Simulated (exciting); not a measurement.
LiLuO2, space group I4_1/amd, O K edge of atom 3, with 1 Li at 2.17 Å, 1 Lu at 2.17 Å, 1 Li at 2.17 Å, 1 Lu at 2.17 Å, 1 Lu at 2.23 Å and 1 Li at 2.75 Å (distorted octahedral, site symmetry 2mm); the tensor is averaged over the atoms equivalent by symmetry. Method: exciting, all-electron LAPW+lo, LDA, exchange and screened direct term (singlet BSE), 3×3×4 shifted k points, 42 conduction bands, |G+q| up to 3 bohr⁻¹, full RPA screening with nempty = 71, Lorentzian half width 0.45 eV.

```xyz
8
Lattice="-2.1548 2.1548 4.9780 2.1548 -2.1548 4.9780 2.1548 2.1548 -4.9780" Properties=species:S:1:pos:R:3 pbc="T T T"
Lu    0.0000    2.1548    2.4890
Lu    0.0000    0.0000    0.0000
O     0.0000    2.1548    4.7180
O     0.0000    2.1548    0.2600
O     0.0000    0.0000    2.2290
O     0.0000    0.0000    7.7271
Li    0.0000    0.0000    4.9780
Li    2.1548    0.0000    2.4890
```

Energy from the Kohn–Sham onset, core level to the lowest empty state found on the meshes used; scaled to the maximum of the polarisation mean:

| E (eV) | curve 1 | curve 2 |
| --- | --- | --- |
| -4.0 | 0.02 | 0.02 |
| -3.5 | 0.03 | 0.03 |
| -3.0 | 0.04 | 0.03 |
| -2.5 | 0.06 | 0.05 |
| -2.0 | 0.09 | 0.07 |
| -1.5 | 0.16 | 0.12 |
| -1.0 | 0.36 | 0.27 |
| -0.5 | 0.93 | 0.72 |
| 0.0 | 1.12 | 0.76 |
| 0.5 | 0.53 | 0.52 |
| 1.0 | 0.33 | 0.39 |
| 1.5 | 0.28 | 0.30 |
| 2.0 | 0.27 | 0.27 |
| 2.5 | 0.24 | 0.24 |
| 3.0 | 0.23 | 0.22 |
| 3.5 | 0.24 | 0.23 |
| 4.0 | 0.28 | 0.25 |
| 4.5 | 0.39 | 0.31 |
| 5.0 | 0.50 | 0.44 |
| 5.5 | 0.41 | 0.59 |
| 6.0 | 0.29 | 0.48 |
| 6.5 | 0.21 | 0.33 |
| 7.0 | 0.17 | 0.28 |
| 7.5 | 0.15 | 0.28 |
| 8.0 | 0.14 | 0.29 |
| 8.5 | 0.13 | 0.26 |
| 9.0 | 0.12 | 0.18 |
| 9.5 | 0.11 | 0.15 |
| 10.0 | 0.12 | 0.13 |
| 10.5 | 0.10 | 0.11 |
| 11.0 | 0.09 | 0.10 |
| 11.5 | 0.10 | 0.10 |
| 12.0 | 0.09 | 0.09 |
| 12.5 | 0.08 | 0.08 |
| 13.0 | 0.10 | 0.08 |
| 13.5 | 0.10 | 0.08 |
| 14.0 | 0.11 | 0.06 |
| 14.5 | 0.09 | 0.07 |
| 15.0 | 0.08 | 0.07 |
| 15.5 | 0.09 | 0.08 |
| 16.0 | 0.09 | 0.07 |
| 16.5 | 0.09 | 0.06 |
| 17.0 | 0.09 | 0.06 |
| 17.5 | 0.11 | 0.06 |
| 18.0 | 0.12 | 0.06 |
| 18.5 | 0.12 | 0.06 |
| 19.0 | 0.10 | 0.05 |
| 19.5 | 0.10 | 0.06 |
| 20.0 | 0.12 | 0.06 |
| 20.5 | 0.15 | 0.07 |
| 21.0 | 0.14 | 0.09 |

**Question.** The curves are the diagonal elements of Im ε for ε ∥ c and ⊥ c. Which is which?

Curve 1: ε ∥ c, maxima -0.2 eV (1.28) and 5.0 eV (0.50). Curve 2: ε ⊥ c, maxima -0.3 eV (0.88), 5.5 eV (0.60) and 8.1 eV (0.29). A K edge probes the empty p states along ε, which follow the bonds' lengths and directions.

Measured cost of this study's runs, whether or not they are used above (exciting, LDA, LAPW, LiLuO2, 8 atoms), all on 4 MPI ranks of Arm Neoverse V1, shared host:

| run | k-mesh | empty bands | runs | wall time |
| --- | --- | --- | --- | --- |
| SCF | 3×3×5 | – | 2 | 81 to 93 s each |
| core-level BSE | 3×3×4 | 42 | 1 | 44 min |

Each time is that of one step. Some steps read the files of earlier runs, which need not all be listed here.

[Banner, clock and machine lines of the logs are left out without a mark of their own.]

[Logs are printed without paths, hosts, clocks, repeated set-up lines and the standing remarks that a program may print on its own settings, such as how far it seeks lower states.]

[Hosts, paths, dates, database ids (printed as entryN), source tags and the programs' standing remarks are cut or masked in the printed files.]
